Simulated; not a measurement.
## k-point convergence of GW for Te (P3_121)

How dense a mesh does GW need for Te (P3_121), and how does the time grow?

Method: G0W0 on PBE, plane waves, PAW; PAW set soft_1.

## (1) Starting point

The structure is trigonal, space group P3_121 (No. 152). The conventional cell has a = 4.457 Å, b = 4.457 Å, c = 5.929 Å, α = 90.00°, β = 90.00°, γ = 120.00°. Nearest to Te lie 2 Te at 2.84 Å.

As a file:

```cif
data_structure
_symmetry_space_group_name_H-M 'P 1'
_symmetry_Int_Tables_number 1
_cell_length_a 4.4572
_cell_length_b 4.4572
_cell_length_c 5.9290
_cell_angle_alpha 90.000
_cell_angle_beta 90.000
_cell_angle_gamma 120.000
_cell_volume 102.01
loop_
_atom_site_label
_atom_site_type_symbol
_atom_site_fract_x
_atom_site_fract_y
_atom_site_fract_z
_atom_site_occupancy
Te1 Te 0.26330 0.00000 0.33333 1
Te2 Te 0.00000 0.26330 0.66667 1
Te3 Te 0.73670 0.73670 0.00000 1
```

The cell and positions come from the Crystallography Open Database and are kept as given unless a step says otherwise. Spin-orbit coupling is left out unless a step names it.

## (2) The 6×6×2 mesh

Now the one-shot GW correction: screening in the RPA, then the self-energy of the levels asked for. This step takes PAW set soft_1 files.

File input.yaml:

```yaml
crystal:
  lattice:
    - [4.4572, 0.0, 0.0]
    - [-2.2286, 3.8600484297, 0.0]
    - [0.0, 0.0, 5.929]
  atoms:
    - { symbol: Te, position: [0.2633, 0.0, 0.3333333333] }
    - { symbol: Te, position: [0.0, 0.2633, 0.6666666667] }
    - { symbol: Te, position: [0.7367, 0.7367, 0.0] }
kpoints:
  mp_grid: { grid: [6, 6, 2] }
hamiltonian:
  xc: pbe
  pseudopotentials: { kind: paw, paw: { folder: soft_1 } }
scf:
  occupations: { method: fixed }
gw:
  n_empty_bands: 231
  ecut_chi: 100
  qp_bands: [v2, c2]
  qp_kpoints: band_edges
  screening: { model: contour_deformation }
```

On the command line:

```sh
> dft run input.yaml --threads 2 --pin off --max-ram 92160MiB --backend cuda --events-out ev --progress --plain --runs-dir out --devices 1 --max-vram 13GiB
```

Numbers of over 12 decimals in the logs are rounded to 6 here.

The program printed:

```text
GPUs: using 1 of 1 available (devices: 1).
Engine: dft, x86_64-unknown-linux-gnu
Pseudopotentials: kind: paw
Pseudopotential: Te, paw, valence charge 16, recommended cutoff 420 eV (normal), soft_1/Te.paw
Functional definition: PBE
  parameter kappa = 0.804
  parameter beta = 0.066725
  exchange = pbe_x(kappa = kappa, mu = beta*pi^2/3)
  correlation = pbe_c(beta = beta)
device memory: the entry about to start is reckoned to put 0.9 GiB on a device that reports 52.8 GiB free (of which the cap on the GPU budget leaves the run 13.0 GiB)
GPU FFT provider: cuFFT
GPU libraries: cuBLAS 13.8.2, cuFFT 12.4.0, cuSOLVER 12.3.4
Crystal: 3 atoms, lattice volume = 102.008 Å³
Basis set: ecut = 420 eV, 2017 PW (Γ)
Bands: 29, of which v1, the nominal top of the filled ones, is band 24 counted from 1 (23 counted from 0)
Symmetry: 6 space group operations
Space group: P3121 (ITA 152), of the structure as read, at distance tolerance 4.7e-5 Å
k-points: 14 of 72 (time reversal used)
Non-local potential: Te, projectors of the file, l = 0: 2, l = 1: 2, l = 2: 2, l = 3: 1
PAW form: soft (Blöchl's): semilocal exchange-correlation on the pseudo side does not see the compensation charge
PAW one-centre angular grid: Te, 590 points (default); XC on 64 Gauss nodes
Initial density: superposition of atomic densities (chi_scale 0.1, normalization cell)
Initial wavefunctions: pseudopotential atomic-orbital guess
GPU buffer pool allocated for 36000 grid points (all kernels)
GPU transforms: local potential and band sums: pruned to the plane-wave sphere, on 30×30×40
Functional: x = pbe(κ = 0.804, μ = 0.219515), c = pbe(β = 0.066725)
SCF iter   1: F=—  HF=-20940.143613 eV  |F-HF|=—  |Δ(HF+E_count)|=         —  Δρ=1.60e-2  dr2=1.90e-1  ethr=3.10e-3  ⟨swp⟩=4.8  Hψ=1564  notcnv=0  defer=39
preconditioner: auto → Resta (q_TF=auto, 2.406 Å⁻¹)  ε∞=4.2  [insulator: Δε(μ)=0.240 eV  Ē_g=8.675 eV  n_scr=22 (ndim 8)  ℏωp=15.6 eV  f_vac=0.011  ε∞_Penn≈4.2]
SCF iter   2: F=—  HF=-20940.129380 eV  |F-HF|=—  |Δ(HF+E_count)|=   1.42e-2  Δρ=9.35e-3  dr2=6.44e-2  ethr=3.97e-4  ⟨swp⟩=2.0  Hψ=548  notcnv=0  defer=40
SCF iter   3: F=—  HF=-20940.127262 eV  |F-HF|=—  |Δ(HF+E_count)|=   2.12e-3  Δρ=8.69e-4  dr2=6.81e-4  ethr=1.34e-4  ⟨swp⟩=3.0  Hψ=592  notcnv=0  defer=40
SCF iter   4: F=—  HF=-20940.127636 eV  |F-HF|=—  |Δ(HF+E_count)|=   3.75e-4  Δρ=3.03e-4  dr2=8.83e-5  ethr=1.42e-6  ⟨swp⟩=2.0  Hψ=758  notcnv=0  defer=40
SCF iter   5: F=—  HF=-20940.127724 eV  |F-HF|=—  |Δ(HF+E_count)|=   8.78e-5  Δρ=1.05e-4  dr2=1.57e-5  ethr=1.84e-7  ⟨swp⟩=3.1  Hψ=743  notcnv=0  defer=40
SCF iter   6: F=—  HF=-20940.127744 eV  |F-HF|=—  |Δ(HF+E_count)|=   2.01e-5  Δρ=2.72e-5  dr2=1.03e-6  ethr=3.27e-8  ⟨swp⟩=2.0  Hψ=518  notcnv=0  defer=40
SCF iter   7: F=-20940.127746 eV  HF=-20940.127746 eV  |F-HF|=4.80e-8  |Δ(HF+E_count)|=   1.99e-6  Δρ=4.53e-6  dr2=2.02e-8  ethr=2.08e-10  ⟨swp⟩=13.7  Hψ=2207  notcnv=0
SCF 1 converged in 7 iterations: F = -20940.127746 eV  dr2 = 2.02e-8
[...]
device memory: the entry about to start is reckoned to put 1.0 GiB on a device that reports 52.8 GiB free (of which the cap on the GPU budget leaves the run 13.0 GiB)
NSCF: frozen V_eff on 14 k-points, pencils in batches of 32, up to order 116
[...]
device memory: the entry about to start is reckoned to put 3.2 GiB on a device that reports 52.8 GiB free (of which the cap on the GPU budget leaves the run 13.0 GiB)
NSCF: frozen V_eff on 14 k-points
G₀W₀ screening: q 1/14
[... further progress lines ...]
SCF converged after 7 iterations
Free energy (F): -20940.127746 eV
Harris-Foulkes:  -20940.127746 eV  (|F-HF|=4.80e-8)
Internal energy: -20940.127746 eV  (E = F + TS)
E sigma→0 (E₀):  -20940.127746 eV
Fermi energy:    8.709170 eV
--- Per-component energies (eV) ---
  E_band       = -799.940859
  E_kinetic    = 515.318962
  E_local      = -4948.584485  (includes V_loc(G=0)·N_el)
  E_nonlocal   = 194.346323
  E_hartree    = 2461.317104
  E_xc         = -367.789842
  E_vxc        = -305.953845  (∫ρ·V_xc dr)
  E_paw        = -14007.836247  (= ΣΔE_a)
  E_vpaw       = -1177.702748  (= ΣTr[D̂ρ^β])
  E_aug_tail   = 0.000270  (compensation charges beyond the density's cutoff)
  E_ewald      = -4786.899832
  E_smearing   = -0.000000  (= −TS)
  E_closure    = 0.000000  (closes the sum)
  Σ components = -20940.127746   (vs F -20940.127746, Δ=0.00e0)
--- Band table (eV; the first three rows and the last of 14) ---
  k-point 0: bands = [... 20 lower, 5.9216, 7.0688, 7.0688, 7.9718, 9.7624, 9.7624, 10.3869, 13.7008, ... 1 higher]
  k-point 1: bands = [... 20 lower, 6.0572, 7.3832, 7.6656, 7.6656, 9.2638, 9.3237, 9.3237, 12.7720, ... 1 higher]
  k-point 2: bands = [... 20 lower, 5.6170, 7.4489, 7.8001, 7.9455, 9.5977, 9.6989, 10.2792, 13.1528, ... 1 higher]
  k-point 13: bands = [... 20 lower, 3.7402, 7.6745, 8.7092, 8.7092, 8.8931, 10.1689, 10.1689, 14.6193, ... 1 higher]
--- G₀W₀: contour deformation, 8 samples at zero and on the imaginary axis and 1 off it, 72 q-points, 231 empty bands' worth ---
  eigenvalues of the whole cell's RPA ε∞ on this k-mesh (on a slab, of 1 + 4πα/V) = 53.2673, 617.7963, 617.7963; static W/v taken at q = 0 is 0.004194
  gw.qp_kpoints: band_edges: 10 of 14 stored k-points solved, in 1 pass; an edge of the gap read off the rows below is read off those points alone
    valence top: of the k-points left out ik 5 came nearest to being solved in a further pass, in band 24 (counted from 1, as in the quasiparticle table): it holds the edge there only if its correction is more favourable than any solved in that band by at least 1.002 eV; those differ by 0.064 eV
    conduction bottom: of the k-points left out ik 5 came nearest to being solved in a further pass, in band 25 (counted from 1, as in the quasiparticle table): it holds the edge there only if its correction is more favourable than any solved in that band by at least 1.208 eV; those differ by 0.056 eV
    ik  band        ε_KS         Σx   Σc(E_QP)       V_xc       Z   E_QP_lin       E_QP  E_QP is
     0    23      7.0688   -15.1303     1.7115   -13.1491  0.6851     6.7894     6.7991  root
     0    24      7.9718   -15.1991     1.3711   -13.5481  0.7067     7.6815     7.6919  root
     0    25      9.7624   -10.8666    -3.3719   -14.2643  0.7097     9.7883     9.7881  root
     0    26      9.7624   -10.8666    -3.3719   -14.2643  0.7097     9.7883     9.7881  root
     1    23      7.6656   -15.1484     1.2949   -13.5759  0.7066     7.3778     7.3880  root
     1    24      7.6656   -15.1484     1.2949   -13.5759  0.7066     7.3778     7.3880  root
     1    25      9.2638   -10.4717    -3.0011   -13.4430  0.7225     9.2341     9.2340  root
     1    26      9.3237    -9.8845    -3.2723   -13.1513  0.7325     9.3181     9.3181  root
     2    23      7.8001   -15.3498     1.2015   -13.8837  0.7096     7.5265     7.5355  root
     2    24      7.9455   -15.0308     1.0922   -13.6766  0.7122     7.6749     7.6836  root
     2    25      9.5977   -10.7390    -3.2216   -13.9740  0.7220     9.6110     9.6110  root
     2    26      9.6989   -10.7640    -3.2943   -14.0766  0.7167     9.7172     9.7172  root
     3    23      7.0695   -14.9584     1.5763   -13.1170  0.6894     6.7953     6.8044  root
     3    24      7.4307   -14.9871     1.3378   -13.3896  0.6997     7.1625     7.1710  root
[...]
11    26     10.3757   -10.5343    -3.5478   -14.0977  0.7045    10.3912    10.3912  root
    13    23      8.7092   -15.3178     0.5568   -14.5395  0.7232     8.4827     8.4877  root
    13    24      8.7092   -15.3178     0.5568   -14.5395  0.7232     8.4827     8.4877  root
    13    25      8.8931   -11.0141    -2.8779   -13.9070  0.7278     8.9081     8.9081  root
    13    26     10.1689   -10.3497    -3.5037   -13.8813  0.7118    10.1969    10.1969  root
```

The job ended after 8.8 s (1 × NVIDIA H100 80GB HBM3 (shared by 6 runs) with 2 threads of AMD EPYC 7R13 (Zen 3), shared host; peak memory 1.3 GiB).

The column dr2 measures how far the density is from self-consistency, as an energy; F and HF (Harris–Foulkes) agree once it is small.

Numbers from this step:

```
bands summed                                 : 255
RPA ε∞ on this mesh (eigenvalues)            : 53.27, 617.8, 617.8
plane waves in the screening matrix          : 237
q-points in the mesh                         : 72
G0W0 gap on the mesh                         : 0.4205 eV
k of the valence top                         : 0.3333, 0.3333, -0.5
k of the conduction bottom                   : 0.3333, 0.3333, -0.5
starting gap on the mesh                     : 0.1839 eV
Z at the valence top                         : 0.7232
Z at the conduction bottom                   : 0.7278
least direct G0W0 gap on the computed points : 0.4205 eV
```

The gap on the mesh goes from 0.18 eV to 0.42 eV, a correction of +0.24 eV. Between the two edge states, bare exchange in place of the xc potential would open the gap by 3.67 eV, and correlation takes back 3.43 eV.

## (3) The 6×6×4 mesh

A second mesh at equal bands and cutoff isolates the sampling error.

input.yaml, as its differences from that of step 2:

```diff
@@ -10,3 +10,3 @@
 kpoints:
-  mp_grid: { grid: [6, 6, 2] }
+  mp_grid: { grid: [6, 6, 4] }
 hamiltonian:
```

The program printed:

```text
GPUs: using 1 of 1 available (devices: 1).
[...]
GPU FFT provider: cuFFT
GPU libraries: cuBLAS 13.8.2, cuFFT 12.4.0, cuSOLVER 12.3.4
Crystal: 3 atoms, lattice volume = 102.008 Å³
Basis set: ecut = 420 eV, 2017 PW (Γ)
Bands: 29, of which v1, the nominal top of the filled ones, is band 24 counted from 1 (23 counted from 0)
[... 1 set-up line as in the run before ...]
[...]
k-points: 24 of 144 (time reversal used)
[...]
GPU buffer pool allocated for 36000 grid points (all kernels)
[...]
SCF iter   1: F=—  HF=-20940.145285 eV  |F-HF|=—  |Δ(HF+E_count)|=         —  Δρ=1.60e-2  dr2=1.90e-1  ethr=3.10e-3  ⟨swp⟩=4.8  Hψ=2682  notcnv=0  defer=66
[...]
SCF iter   7: F=-20940.129062 eV  HF=-20940.129062 eV  |F-HF|=6.63e-8  |Δ(HF+E_count)|=   1.80e-6  Δρ=5.16e-6  dr2=3.12e-8  ethr=2.08e-10  ⟨swp⟩=13.7  Hψ=3722  notcnv=0
SCF 1 converged in 7 iterations: F = -20940.129062 eV  dr2 = 3.12e-8
[...]
0    23      7.0688   -15.1519     1.7372   -13.1495  0.6789     6.7890     6.8037  root
     0    24      7.9717   -15.2277     1.4057   -13.5478  0.7008     7.6816     7.6975  root
     0    25      9.7612   -10.8339    -3.3991   -14.2632  0.7048     9.7915     9.7914  root
     0    26      9.7612   -10.8339    -3.3991   -14.2632  0.7048     9.7915     9.7914  root
     2    23      7.6657   -15.2163     1.3690   -13.5766  0.6984     7.3795     7.3950  root
     2    24      7.6657   -15.2163     1.3690   -13.5766  0.6984     7.3795     7.3950  root
     2    25      9.2640   -10.4052    -3.0625   -13.4430  0.7156     9.2394     9.2393  root
     2    26      9.3229    -9.8483    -3.3063   -13.1509  0.7250     9.3192     9.3192  root
[...]
23    23      8.7085   -15.3209     0.5628   -14.5395  0.7175     8.4823     8.4898  root
    23    24      8.7085   -15.3209     0.5628   -14.5395  0.7175     8.4823     8.4898  root
    23    25      8.8916   -10.9434    -2.9391   -13.9051  0.7229     8.9143     8.9142  root
    23    26     10.1695   -10.4425    -3.4145   -13.8823  0.7060    10.1948    10.1947  root
[key lines of the parts left out:]
SCF converged after 7 iterations
Free energy (F): -20940.129062 eV
Fermi energy:    8.708514 eV
```

Run time: 22 s. Hardware: 1 × NVIDIA H100 80GB HBM3 (shared by 6 runs) with 2 threads; peak memory 1.5 GiB; 32 s of CPU time.

Numbers from this step:

```
bands summed                                 : 255
RPA ε∞ on this mesh (eigenvalues)            : 48.50, 333.7, 333.7
plane waves in the screening matrix          : 237
q-points in the mesh                         : 144
G0W0 gap on the mesh                         : 0.4244 eV
k of the valence top                         : 0.3333, 0.3333, -0.5
k of the conduction bottom                   : 0.3333, 0.3333, -0.5
starting gap on the mesh                     : 0.1831 eV
Z at the valence top                         : 0.7175
Z at the conduction bottom                   : 0.7229
least direct G0W0 gap on the computed points : 0.4244 eV
```

Against the run with 6×6×2 mesh, 231 empty bands, screening to 100 eV, PAW set soft_1 files, the gap moves by +0.004 eV.

## (4) The 12×12×4 mesh

input.yaml, as its differences from that of step 3:

```diff
@@ -10,3 +10,3 @@
 kpoints:
-  mp_grid: { grid: [6, 6, 4] }
+  mp_grid: { grid: [12, 12, 4] }
 hamiltonian:
```

The program printed:

```text
GPUs: using 1 of 1 available (devices: 1).
[...]
GPU FFT provider: cuFFT
GPU libraries: cuBLAS 13.8.2, cuFFT 12.4.0, cuSOLVER 12.3.4
Crystal: 3 atoms, lattice volume = 102.008 Å³
Basis set: ecut = 420 eV, 2017 PW (Γ)
Bands: 29, of which v1, the nominal top of the filled ones, is band 24 counted from 1 (23 counted from 0)
[... 1 set-up line as in the run before ...]
[...]
k-points: 69 of 576 (time reversal used)
[...]
64    26     10.2043   -10.5621    -3.3445   -13.9390  0.7165    10.2368    10.2367  root
    68    23      8.7076   -15.1403     0.3693   -14.5391  0.7312     8.4686     8.4756  root ?
    68    24      8.7076   -15.1403     0.3693   -14.5391  0.7312     8.4686     8.4756  root ?
    68    25      8.8918   -11.2476    -2.6295   -13.9062  0.7377     8.9209     8.9209  root
    68    26     10.1688   -10.4793    -3.3650   -13.8826  0.7178    10.2072    10.2072  root
[key lines of the parts left out:]
SCF converged after 7 iterations
Free energy (F): -20940.134599 eV
Fermi energy:    8.707586 eV
```

Wall time 4.1 min (1 × NVIDIA H100 80GB HBM3 (shared by 6 runs) with 2 threads); peak memory 2.4 GiB.

Numbers from this step:

| Property | Result |
| --- | --- |
| bands summed | 255 |
| RPA ε∞ on this mesh (eigenvalues) | 47.64, 104.8, 104.8 |
| plane waves in the screening matrix | 237 |
| G0W0 gap on the mesh | 0.4452 eV |
| k of the valence top | 0.3333, 0.3333, -0.5 |
| k of the conduction bottom | 0.3333, 0.3333, -0.5 |
| starting gap on the mesh | 0.1842 eV |
| least direct G0W0 gap on the computed points | 0.4452 eV |

Against the run with 6×6×4 mesh, 231 empty bands, screening to 100 eV, PAW set soft_1 files, the gap moves by +0.02 eV.

## (5) The 12×12×6 mesh

input.yaml, as its differences from that of step 4:

```diff
@@ -10,3 +10,3 @@
 kpoints:
-  mp_grid: { grid: [12, 12, 4] }
+  mp_grid: { grid: [12, 12, 6] }
 hamiltonian:
```

The program printed:

```text
GPUs: using 1 of 1 available (devices: 1).
[...]
GPU FFT provider: cuFFT
GPU libraries: cuBLAS 13.8.2, cuFFT 12.4.0, cuSOLVER 12.3.4
Crystal: 3 atoms, lattice volume = 102.008 Å³
Basis set: ecut = 420 eV, 2017 PW (Γ)
Bands: 29, of which v1, the nominal top of the filled ones, is band 24 counted from 1 (23 counted from 0)
[... 1 set-up line as in the run before ...]
[...]
k-points: 100 of 864 (time reversal used)
[...]
94    26     10.6926   -10.8473    -3.6209   -14.5000  0.6950    10.7244    10.7243  root
    99    23      8.7077   -15.1628     0.3839   -14.5391  0.7292     8.4688     8.4679  root ?
    99    24      8.7077   -15.1628     0.3839   -14.5391  0.7292     8.4688     8.4679  root ?
    99    25      8.8915   -11.1878    -2.6871   -13.9060  0.7355     8.9225     8.9225  root
    99    26     10.1689   -10.5045    -3.3406   -13.8827  0.7161    10.2065    10.2065  root
[key lines of the parts left out:]
SCF converged after 7 iterations
Free energy (F): -20940.134015 eV
Fermi energy:    8.707686 eV
```

It took 13 min on 1 × NVIDIA H100 80GB HBM3 (shared by 6 runs) with 2 threads; peak memory 3.2 GiB.

This step gave:

- bands summed: 255
- RPA ε∞ on this mesh (eigenvalues): 48.37, 79.29, 79.29
- plane waves in the screening matrix: 237
- G0W0 gap on the mesh: 0.4546 eV
- k of the valence top: 0.3333, 0.3333, -0.5
- k of the conduction bottom: 0.3333, 0.3333, -0.5
- starting gap on the mesh: 0.1838 eV
- least direct G0W0 gap on the computed points: 0.4546 eV

Against the run with 12×12×4 mesh, 231 empty bands, screening to 100 eV, PAW set soft_1 files, the gap moves by +0.009 eV.

## (6) The meshes together

Times are wall times on 1 × NVIDIA H100 80GB HBM3 (shared by 6 runs) with 2 threads of AMD EPYC 7R13 (Zen 3), shared host, good to a factor of about two.

```csv
mesh,points,irreducible,start (eV),G0W0 (eV),shift (eV),RPA ε∞ (mean),time
6×6×2,72,14,0.184,0.420,+0.237,429.62,8.8 s
6×6×4,144,24,0.183,0.424,+0.241,238.65,22 s
12×12×4,576,69,0.184,0.445,+0.261,85.72,4.1 min
12×12×6,864,100,0.184,0.455,+0.271,68.98,13 min
```

## (7) Summary of results

| Property | Result |
| --- | --- |
| 6×6×2 | 0.420 eV (shift +0.237) |
| 6×6×4 | 0.424 eV (shift +0.241) |
| 12×12×4 | 0.445 eV (shift +0.261) |
| 12×12×6 | 0.455 eV (shift +0.271) |
| settings | PBE start, 231 empty bands, 100 eV |

The shift is +0.24 eV on 6×6×2 and +0.27 eV on 12×12×6; the last step moves it by +0.010 eV. The RPA ε∞ (mean) ranges from 68.98 to 429.62 and ends at 68.98; the coarsest mesh overstates it. From 72 to 864 points the time grows 89-fold. Bands and cutoff are modest here, so the values stand off the basis limit. With atoms this heavy and so narrow a gap, spin-orbit coupling can invert the bands. These scalar-relativistic gaps are then model values, not to be set against experiment, and a spin-orbit change taken from DFT can't simply be added. The RPA ε∞ on this mesh reaches over 25; with a narrow direct gap a coarse mesh can overstate it, and the correction is then too small. The program marks a band-edge row as in doubt, so the gap is less sure than its digits.

[Paths, hosts, dates, memory and timing lines, banners, echoed tables and standing remarks are left out of the program output.]

[Logs are printed without paths, hosts, clocks, repeated set-up lines and the standing remarks that a program may print on its own settings, such as how far it seeks lower states.]

[Runs of the session that timed out or met a known fault of the program may be left out.]

[Cells called generated may have been cut or substituted from an entry of the Crystallography Open Database or the Materials Project.]

[Hosts, paths, dates, database ids (printed as entryN), source tags and the programs' standing remarks are cut or masked in the printed files.]
